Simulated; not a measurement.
# The substitutional impurity Ba_Sr in SrO (Fm-3m) at charge +1, part 2 of 2

Aim: the structure, spin and electronic states of Ba_Sr in SrO (Fm-3m) with charge +1. The model is a cell of 54 host atoms with 1 Sr taken out and 1 Ba put in.

Plane-wave PAW DFT, r2SCAN; relaxation and single points of a defect supercell at fixed charge in a uniform background.

So far: Set-up; Geometry, r2SCAN.

## 3. Single point

Level of this step: plane-wave PAW DFT, r2SCAN; single point of a charged defect supercell on the structure relaxed with r2SCAN; PAW set soft_1.

The relaxed structure is kept and the sampling changed to a 2×2×2 shifted mesh. This run also reports how far each state near the gap is spread, and the spin density at the nuclei.

The sampling is now a 2×2×2 shifted mesh.

File qp1_M1.point/input.yaml:

```yaml
crystal:
  checkpoint: "../qp1_M1.relax.run"
  host: checkpoint
total_charge: 1
basis:
  ecutwfc: 500
  xc_grid: 2
hamiltonian:
  xc: r2scan
  pseudopotentials: { kind: paw, paw: { folder: soft_1 } }
kpoints:
  mp_grid: { grid: [2, 2, 2], shift: [0.5, 0.5, 0.5] }
magnetization:
  spin_polarized: true
  initial_magnetization: 1
  spin_locking: { lock_magnetization: hard }
scf:
  occupations: { method: fermi_dirac, width: 0.01 }
  max_iter: 80
output:
  forces: true
  eigenvalues: true
  charged_corrections:
    epsilon: 3.86
    static_epsilon: 21.43
    defect_position: [0.5, 0.5, 0.5]
  eigenstates: { localisation: true }
  populations: true
  efg: {}
  band_densities: [{ bands: [v1, v1] }, { bands: [c1, c1] }]
  write_density: true
  write_potential: true
  volumetric_format: npy
checkpoint:
  read: "../qp1_M1.relax.run"
  write: "../qp1_M1.point.run"
  compress: false
  write_wavefunctions: false
  write_every: 100000
```

Command:

```
$ dft run input.yaml --threads 4 --pin off --max-ram 15073MiB --backend cpu --events-out ev --progress --plain --runs-dir out
```

Numbers of over 12 decimals in the logs are rounded to 6 here.

Output:

```text
[...]
crystal.checkpoint: the structure is that of <dir>, a `relax` run, at its step 7: its result, under r2scan at a charge of 1 e; 54 atoms read, 0 with a starting moment; crystal.structure_sha256 for this input is
Sr, Ba: output.efg is read without spin–orbit coupling, which moves field gradients at and beside such atoms by some per cent and up to a factor of two; PAW files take it under magnetization.noncollinear and magnetization.spin_orbit
[...]
Crystal: 54 atoms, lattice volume = 927.516 Å³
Basis set: ecut = 500 eV, 23505 PW (Γ), exchange–correlation on 160×160×160 points (8 copies of the dense FFT grid, shifted against one another)
Bands: 270, of which v1, the nominal top of the filled ones, is band 216 counted from 1 (215 counted from 0)
Symmetry: 1 space group operations
[...]
k-points: 4 of 8 (time reversal used)
[...]
Stability of the state it starts from, as read at its close in the collinear treatment: not read, because the mixer in use, unlike msr1, does not test its closes by its own steps (another_mixer); its run was given moments
Starting moments: Σ|m| = 1 μB on 54 of 54 sites; this step starts from the density that it was given
[...]
SCF iter   1: F=—  HF=-113847.275961 eV  |F-HF|=—  |Δ(HF+E_count)|=         —  Δρ=1.83e-3 (↑2.57e-4 ↓1.83e-3)  dr2=3.60e-2  dr2_τ=4.86e-4  dr2_m=7.27e-3  M=1.000 μB ∫|m|=1.204 μB  β_m=1.20  ethr=9.00e-6  ⟨swp⟩=9.6  Hψ=20134  notcnv=0  defer=85
[...]
spin=Collinear: Kerker preconditioning applied to the charge; magnetization (m = ρ↑ − ρ↓) channel mixes plain (no charge-response kernel on spin).
SCF iter   2: F=—  HF=-113847.277462 eV  |F-HF|=—  |Δ(HF+E_count)|=   1.50e-3  Δρ=1.56e-3 (↑6.00e-4 ↓1.56e-3)  dr2=5.11e-2  dr2_τ=2.40e-4  dr2_m=2.63e-3  M=1.000 μB ∫|m|=1.199 μB  β_m=1.20  ethr=8.36e-6  ⟨swp⟩=2.1  Hψ=3659  notcnv=0  defer=292  κ⁻¹=1.0e0(r=1)
[...]
SCF iter  26: F=-113847.279979 eV  HF=-113847.279979 eV  |F-HF|=1.18e-9  |Δ(HF+E_count)|=  5.97e-10  Δρ=3.44e-7 (↑1.94e-7 ↓3.44e-7)  dr2=2.46e-9  dr2_τ=2.89e-11  dr2_m=1.35e-10  M=1.000 μB ∫|m|=1.190 μB  ethr=1.22e-12  ⟨swp⟩=7.1  Hψ=10232  notcnv=0
SCF 1 converged in 26 iterations: F = -113847.279979 eV  dr2 = 2.46e-9
[...]
this state was not tested for a lower state beside it, because the mixer in use, unlike msr1, does not test its closes by its own steps (another_mixer; see scf.mixing.algorithm and scf.lower_state_search)
SCF converged after 26 iterations
Magnetization: 1.0000 μB (216.0000 up, 215.0000 down)
Absolute magnetization: 1.1883 μB (∫|ρ↑−ρ↓|, with the PAW one-centre terms)
[...]
Per-site moments (μB) at R_I (Å): [(-0.000337235, 1.064352), (0.100880, 1.061462), (-0.000337972, 1.064276), [... 51 left out ...]
Free energy (F): -113847.279979 eV
[...]
Internal energy: -113847.265572 eV  (E = F + TS)
E sigma→0 (E₀):  -113847.272775 eV
Entropy (-TS):   -0.014407 eV (-0.267 meV/atom)
Fermi energy:    7.537641 (↑ 9.546226, ↓ 7.537575) eV
[...]
--- Forces (eV/Å), atoms counted from 1 ---
  atom   1  Sr    -0.01298274    -0.02182378    -0.02204168
  atom   2  O     -0.00096889    -0.00009663     0.00093395
  [... 24 atoms left out ...]
  atom  27  Ba     0.00184154    -0.00081362     0.00011445
  [... 1 atom left out ...]
  atom  29  Sr     0.02510842     0.01020317     0.00274219
  atom  30  O     -0.01410873     0.01920151     0.03951958
  [... 2 atoms left out ...]
  atom  33  Sr     0.02206850     0.00396038     0.00970328
  atom  34  O     -0.01346809     0.04105451     0.02039950
  [... 1 atom left out ...]
  atom  36  O     -0.04914930     0.00694964     0.00721190
  [... 8 atoms left out ...]
  atom  45  Sr     0.00666129     0.01756224     0.01884756
  atom  46  O      0.04681344    -0.00653821    -0.00877264
  [... 1 atom left out ...]
  atom  48  O      0.01277450    -0.04045321    -0.01990365
  [... 3 atoms left out ...]
  atom  52  O      0.01358458    -0.01901458    -0.03898203
  [... 2 atoms left out ...]
  max |Σ_I F_I| component: 3.30e-3 eV/Å
--- PAW observables at the nuclei: V_zz in 10²¹ V/m², potentials from the cell's mean, atoms counted from 1 ---
  [... 52 lines on atoms farther from the defect left out ...]
  atom  27  Ba V_zz =    -3.360495   η = 0.1177   by run symmetry: allowed
            electrostatic potential = -9625.027187 V   contact ρ = 2228550.799760 e/Å³   contact ρ_s (e/Å³): all electrons -0.306401, valence -0.433009
  [... 2 lines on atoms farther from the defect left out ...]
  atom  29  Sr V_zz =    +1.374510   η = 0.1788   by run symmetry: allowed
[...]
atom  30  O  V_zz =    +0.775602   η = 0.4396   by run symmetry: allowed
[...]
atom  33  Sr V_zz =    +1.358449   η = 0.1949   by run symmetry: allowed
[...]
atom  34  O  V_zz =    +0.739808   η = 0.4715   by run symmetry: allowed
[...]
atom  36  O  V_zz =    +1.058461   η = 0.2968   by run symmetry: allowed
[...]
atom  45  Sr V_zz =    +1.271643   η = 0.4459   by run symmetry: allowed
[...]
atom  46  O  V_zz =    +1.052779   η = 0.2976   by run symmetry: allowed
[...]
atom  48  O  V_zz =    +0.740179   η = 0.4706   by run symmetry: allowed
[...]
atom  52  O  V_zz =    +0.779100   η = 0.4362   by run symmetry: allowed
[...]
--- Charged-cell corrections in eV (Makov–Payne, q = +1.000 e, ε = 3.860 of the electrons, 21.430 with the ions) ---
[...]
E_corr1          = +0.552417  (monopole, q²α_M/2εL)
  F Makov-Payne    = n/a  (the rows are of the electrons' constant alone; dft place-levels tells what screens the charge)
[...]
--- Band table (eV; the first three rows and the last of 8) ---
[...]
[... further k-points left out ...]
--- Löwdin populations: 54 sites ---
  site symbol       q [e]    m [muB]
     0     Sr      8.3295    -0.0009
     1      O      7.3233     0.1074
  [... 24 atoms left out ...]
    26     Ba      8.2209     0.0095
  [... 1 atom left out ...]
    28     Sr      8.3300    -0.0015
    29      O      7.3334     0.0869
  [... 2 atoms left out ...]
    32     Sr      8.3300    -0.0015
    33      O      7.3341     0.0856
  [... 1 atom left out ...]
    35      O      7.3282     0.0964
  [... 8 atoms left out ...]
    44     Sr      8.3299    -0.0014
    45      O      7.3282     0.0964
  [... 1 atom left out ...]
    47      O      7.3341     0.0855
  [... 3 atoms left out ...]
    51      O      7.3333     0.0869
  [... 2 atoms left out ...]
  spilling = 0.017811 (of n_electrons = 431.000000)
--- Band densities, each state counted as filled ---
  window                                       electrons  max residual (eV)  cut levels
  bands: [v1, v1]                    1.000000 + 1.000000             1.3e-8           1
  bands: [c1, c1]                    1.000000 + 1.000000             1.6e-4           0
```

Wall time 9.6 min (4 threads of Arm Neoverse V1, shared host); peak memory 6.5 GiB.

Reading the cycles: dr2 is the Hartree energy of the density residual (eV), the measure of convergence; HF is the Harris–Foulkes estimate of the energy, which meets the free energy F at convergence.

Under r2SCAN at a 2×2×2 shifted mesh the largest force component on this structure is 0.05 eV/Å.

States next to the filling edge at the first k-point, on the run's own zero (eigenstates.tsv). The participation number counts the atoms that a state is spread over, of 54; bands count from 0.

| spin | band | energy (eV) | occupation | participation | largest share on | share |
| --- | --- | --- | --- | --- | --- | --- |
| down | 209 | 7.446 | 1.00 | 20.1 | O54 | 0.09 |
| down | 210 | 7.455 | 1.00 | 20.5 | O22 | 0.07 |
| down | 211 | 7.511 | 0.93 | 13.1 | O34 | 0.10 |
| down | 212 | 7.528 | 0.72 | 19.7 | O34 | 0.09 |
| down | 213 | 7.529 | 0.69 | 21.3 | O36 | 0.10 |
| down | 214 | 7.544 | 0.34 | 23.0 | O34 | 0.08 |
| down | 215 | 7.548 | 0.26 | 19.9 | O36 | 0.11 |
| down | 216 | 11.835 | 0.00 | 45.7 | Ba27 | 0.06 |
| down | 217 | 11.869 | 0.00 | 45.6 | Ba27 | 0.06 |
| down | 218 | 11.870 | 0.00 | 45.6 | Ba27 | 0.06 |
| down | 219 | 12.356 | 0.00 | 46.7 | Ba27 | 0.04 |
| up | 210 | 7.402 | 1.00 | 20.7 | O54 | 0.09 |
| up | 211 | 7.402 | 1.00 | 19.9 | O54 | 0.09 |
| up | 212 | 7.406 | 1.00 | 19.8 | O22 | 0.08 |
| up | 213 | 7.408 | 1.00 | 23.2 | O42 | 0.07 |
| up | 214 | 7.486 | 1.00 | 22.8 | O54 | 0.06 |
| up | 215 | 7.487 | 1.00 | 23.0 | O28 | 0.06 |
| up | 216 | 11.835 | 0.00 | 45.6 | Ba27 | 0.06 |
| up | 217 | 11.869 | 0.00 | 45.5 | Ba27 | 0.06 |
| up | 218 | 11.870 | 0.00 | 45.5 | Ba27 | 0.06 |
| up | 219 | 12.356 | 0.00 | 46.7 | Ba27 | 0.04 |
| up | 220 | 12.358 | 0.00 | 46.8 | Ba27 | 0.04 |

Valence electrons by atom (Löwdin), nearest atoms first, with the excess over far atoms of the same element, which can also hold differences between inequivalent host sites (the log counts sites from 0):

| atom | distance from the centre (Å) | electrons | excess |
| --- | --- | --- | --- |
| Ba27 | 0.01 | 8.221 | - |
| O48 | 2.65 | 7.334 | -0.025 |
| O52 | 2.65 | 7.333 | -0.026 |
| O36 | 2.65 | 7.328 | -0.031 |
| O46 | 2.66 | 7.328 | -0.031 |
| O30 | 2.66 | 7.333 | -0.026 |
| O34 | 2.66 | 7.334 | -0.025 |
| Sr29 | 3.67 | 8.330 | 0.002 |

The largest moments in the atoms' spheres: O2 0.10, O36 0.09, O46 0.09, O52 0.08, O30 0.08, O34 0.08 μB.

Contact couplings A = (2/3) μ0 ge μB gN μN ρs / (2S h), for each element's most abundant magnetic isotope:

| atom | isotope | distance from the centre (Å) | contact spin density (e/Å³) | A (MHz) |
| --- | --- | --- | --- | --- |
| Ba27 | 137Ba | 0.01 | -0.306 | -22.7 |
| O2 | 17O | 7.74 | 0.0859 | -7.7 |
| O36 | 17O | 2.65 | 0.0791 | -7.1 |
| O46 | 17O | 2.66 | 0.0790 | -7.1 |
| O52 | 17O | 2.65 | 0.0710 | -6.4 |
| O30 | 17O | 2.66 | 0.0708 | -6.4 |
| O48 | 17O | 2.65 | 0.0697 | -6.3 |
| O34 | 17O | 2.66 | 0.0696 | -6.3 |
| Sr17 | 87Sr | 5.16 | -0.0831 | 2.4 |
| Sr37 | 87Sr | 5.17 | -0.0829 | 2.4 |

Spin density in the ac plane at fractional y = 0.500, through the centre, with atoms of Sr and Ba within 0.45 Å of it.

Ten even steps from '_' (-0.52 × 1e-3 e/Å³) to '@' (6.82 × 1e-3 e/Å³), each cell a mean:
```
______________________________________________________________
______________________________________________________________
______________________________________________________________
______________________________________________________________
______________________________________________________________
______________________________________________________________
______________________________________________________________
______________________________________________________________
______________________________________________________________
________________________--**++::______________________________
________________________==@@%%++::____________________________
________________________..++==....--..________________________
__________________________....::==##++..______________________
______________________________::**@@##::______________________
________________________________..--::..______________________
______________________________________________________________
______________________________________________________________
______________________________________________________________
______________________________________________________________
______________________________________________________________
______________________________________________________________
______________________________________________________________
______________________________________________________________
______________________________________________________________
```
Columns run along a (10.9 Å), rows up along c (10.9 Å). Atoms in or near the plane, at fractional coordinates: Sr at (0.17, 0.17), Sr at (0.16, 0.50), Sr at (0.16, 0.84), Sr at (0.50, 0.16), Ba at (0.50, 0.50), Sr at (0.50, 0.84), Sr at (0.84, 0.16), Sr at (0.84, 0.50), Sr at (0.83, 0.83).

Valence density in the ac plane at fractional y = 0.500, through the centre, with atoms of Sr and Ba within 0.45 Å of it. It is the smooth field of the valence electrons, not physical close to the nuclei.

Ten even steps from '0' (0.1 e/Å³) to '9' (2.6 e/Å³), each cell a mean:
```
0000000000000000000000000000000
0013320000001332100000023310000
0038984100002698620000148973000
0028879510001597872000049888300
0003889720000269994000015889510
0000256520000014663000001367410
0000001100000000111000000011100
0000000000000000000000000000000
0000000000000000000000000000000
0013310000001332100000023210000
0037974100002444420000148973000
0028979400002432342000038888300
0004889720000243244100015889610
0000257520000024443100001367410
0000001100000001121000000001100
0000000000000000000000000000000
0000000000000000000000000000000
0013310000001232000000023210000
0037984100002688510000148873000
0027979510001697861000038888300
0003889720000279993000015989610
0000257520000025763000001367510
0000001100000000111000000011100
0000000000000000000000000000000
```
Columns run along a (10.9 Å), rows up along c (10.9 Å). Atoms in or near the plane, at fractional coordinates: Sr at (0.17, 0.17), Sr at (0.16, 0.50), Sr at (0.16, 0.84), Sr at (0.50, 0.16), Ba at (0.50, 0.50), Sr at (0.50, 0.84), Sr at (0.84, 0.16), Sr at (0.84, 0.50), Sr at (0.83, 0.83).

Electrostatic potential energy in the ac plane at fractional y = 0.500, through the centre, with atoms of Sr and Ba within 0.45 Å of it. With pseudopotentials it is smooth inside the atoms' cores, unlike the true potential.

Ten even steps from '_' (-143 eV) to '@' (11 eV), each cell a mean:
```
@@@@@@@@@@@@@@@@@@@@@@@@@@@@@@@@@@@@@@@@@@@@@@@@@@@@@@@@@@@@@@
@@@@@@%%%%@@@@@@@@@@@@@@@@%%%%%%@@@@@@@@@@@@@@@@%%%%@@@@@@@@@@
@@@@%%++--==##@@@@@@@@@@@@##----**@@@@@@@@@@@@%%==--++%%@@@@@@
@@@@%%++____::##@@@@@@@@@@##..____++@@@@@@@@@@%%--____==%%@@@@
@@@@@@%%==....**@@@@@@@@@@@@**::__--%%@@@@@@@@@@##::__::##@@@@
@@@@@@@@%%##**##@@@@@@@@@@@@@@##**##%%@@@@@@@@@@@@%%****%%@@@@
@@@@@@@@@@@@@@@@@@@@@@@@@@@@@@@@@@@@@@@@@@@@@@@@@@@@@@@@@@@@@@
@@@@@@@@@@@@@@@@@@@@@@@@@@@@@@@@@@@@@@@@@@@@@@@@@@@@@@@@@@@@@@
@@@@@@@@@@@@@@@@@@@@@@@@@@@@@@@@@@@@@@@@@@@@@@@@@@@@@@@@@@@@@@
@@@@@@%%%%@@@@@@@@@@@@@@@@%%%%%%@@@@@@@@@@@@@@@@%%%%@@@@@@@@@@
@@@@%%++--++##@@@@@@@@@@%%##****##%%@@@@@@@@@@%%++--++%%@@@@@@
@@@@%%++____--##@@@@@@@@@@##++++++##%%@@@@@@@@%%==____==%%@@@@
@@@@@@%%--__..**@@@@@@@@@@%%**++++**##@@@@@@@@@@##--__..**@@@@
@@@@@@@@%%##**##@@@@@@@@@@@@%%######%%@@@@@@@@@@@@%%****##@@@@
@@@@@@@@@@@@@@@@@@@@@@@@@@@@@@@@@@%%@@@@@@@@@@@@@@@@@@@@@@@@@@
@@@@@@@@@@@@@@@@@@@@@@@@@@@@@@@@@@@@@@@@@@@@@@@@@@@@@@@@@@@@@@
@@@@@@@@@@@@@@@@@@@@@@@@@@@@@@@@@@@@@@@@@@@@@@@@@@@@@@@@@@@@@@
@@@@@@%%%%@@@@@@@@@@@@@@@@%%%%@@@@@@@@@@@@@@@@@@%%%%@@@@@@@@@@
@@@@%%**--==##@@@@@@@@@@@@##====##@@@@@@@@@@@@%%++--++%%@@@@@@
@@@@%%++____::##@@@@@@@@@@##..__..**@@@@@@@@@@%%--____==%%@@@@
@@@@@@%%==__..++%%@@@@@@@@%%++..__--%%@@@@@@@@@@##::__..**@@@@
@@@@@@@@%%##**##@@@@@@@@@@@@@@##****%%@@@@@@@@@@@@%%****##@@@@
@@@@@@@@@@@@@@@@@@@@@@@@@@@@@@@@@@@@@@@@@@@@@@@@@@@@@@@@@@@@@@
@@@@@@@@@@@@@@@@@@@@@@@@@@@@@@@@@@@@@@@@@@@@@@@@@@@@@@@@@@@@@@
```
Columns run along a (10.9 Å; values clipped at the 3rd and 97th percentile), rows up along c (10.9 Å). Atoms in or near the plane, at fractional coordinates: Sr at (0.17, 0.17), Sr at (0.16, 0.50), Sr at (0.16, 0.84), Sr at (0.50, 0.16), Ba at (0.50, 0.50), Sr at (0.50, 0.84), Sr at (0.84, 0.16), Sr at (0.84, 0.50), Sr at (0.83, 0.83).

From the caveats of place-levels on the r2SCAN run of this state at a 2×2×2 shifted mesh, each cut to its opening words:

- charge +1 (1 μB): it parts from the run at its places by a charge that spreads by about 3 Å along one vector (1.5 Å or more is wide), by its potential at epsilon 3.86, taken for [...]
- charge +1 (1 μB): a band-filling correction moves a carrier to the host's band edge, which changes its energy by -0.124 eV
- charge +1 (1 μB): its alignment with the host at atomic sites is doubtful: the cell is too small to show whether the defect's potential has decayed: take a larger one
- charge +1 (1 μB): flagged: stability check not made

## 4. Results

```
charge                                                                 : +1
total moment                                                           : 1.00 μB, locked in the input
energy gained in the first finished relaxation of this state as set up : 0.62 eV, from the randomly displaced start
largest displacement from the ideal sites                              : 0.08 Å
neighbours of Ba27                                                     : O 2.65, O 2.66, O 2.66, O 2.66, O 2.66, O 2.66 Å
move of Ba27 off its site                                              : 0.00 Å
states at the filling edge                                             : filled in part
largest moment in an atom's sphere                                     : 0.10 μB on O2
```

What this shows: At charge +1 the cell relaxes by 0.62 eV from its start (a figure that depends in part on that start) in its first finished relaxation; after the last one (r2SCAN) atoms stand up to 0.08 Å from the ideal sites. place-levels (r2SCAN) holds charge +1 at 1 μB, and puts (+1/0) at 0.00 eV (with band filling) above the valence top, with a gap of 3.80 eV. The energy fell by 0.615 eV from the randomly displaced start; against the sites as typed, O34 ends farthest off, by 0.08 Å, once the mean shift is taken out. Against a neutral run at the same places, place-levels reads the difference in charge as wide (3.02 Å where it is widest against the cell, wide from 1.55 Å); the carrier so read can be that of either run. Under r2SCAN at a 2×2×2 shifted mesh, some levels at the filling edge are filled in part, under a smearing of 0.01 eV. Under r2SCAN at a 2×2×2 shifted mesh, the place-levels run that reads this state adds a band-filling term of -0.12 eV, which it does where it finds carriers beyond a band edge of the host. Under r2SCAN the spin or a carrier reads as spread out; as far as it is, those hyperfine couplings shrink as the cell grows and aren't those of a centre alone. Limits: r2SCAN makes the gap too small and tends to spread out bound carriers; spin–orbit coupling, which can matter with heavy atoms, is left out.

[Logs are printed without paths, hosts, clocks, repeated set-up lines and the standing remarks that a program may print on its own settings, such as how far it seeks lower states.]

[Hosts, paths, dates, database ids (printed as entryN), source tags and the programs' standing remarks are cut or masked in the printed files.]

[A defect's name tells the site on which it was built; relaxed atoms can leave that site.]

[For some hosts the program warned that the k-mesh of the response run may be too coarse for force constants and the static dielectric constant; such warnings are not shown here.]
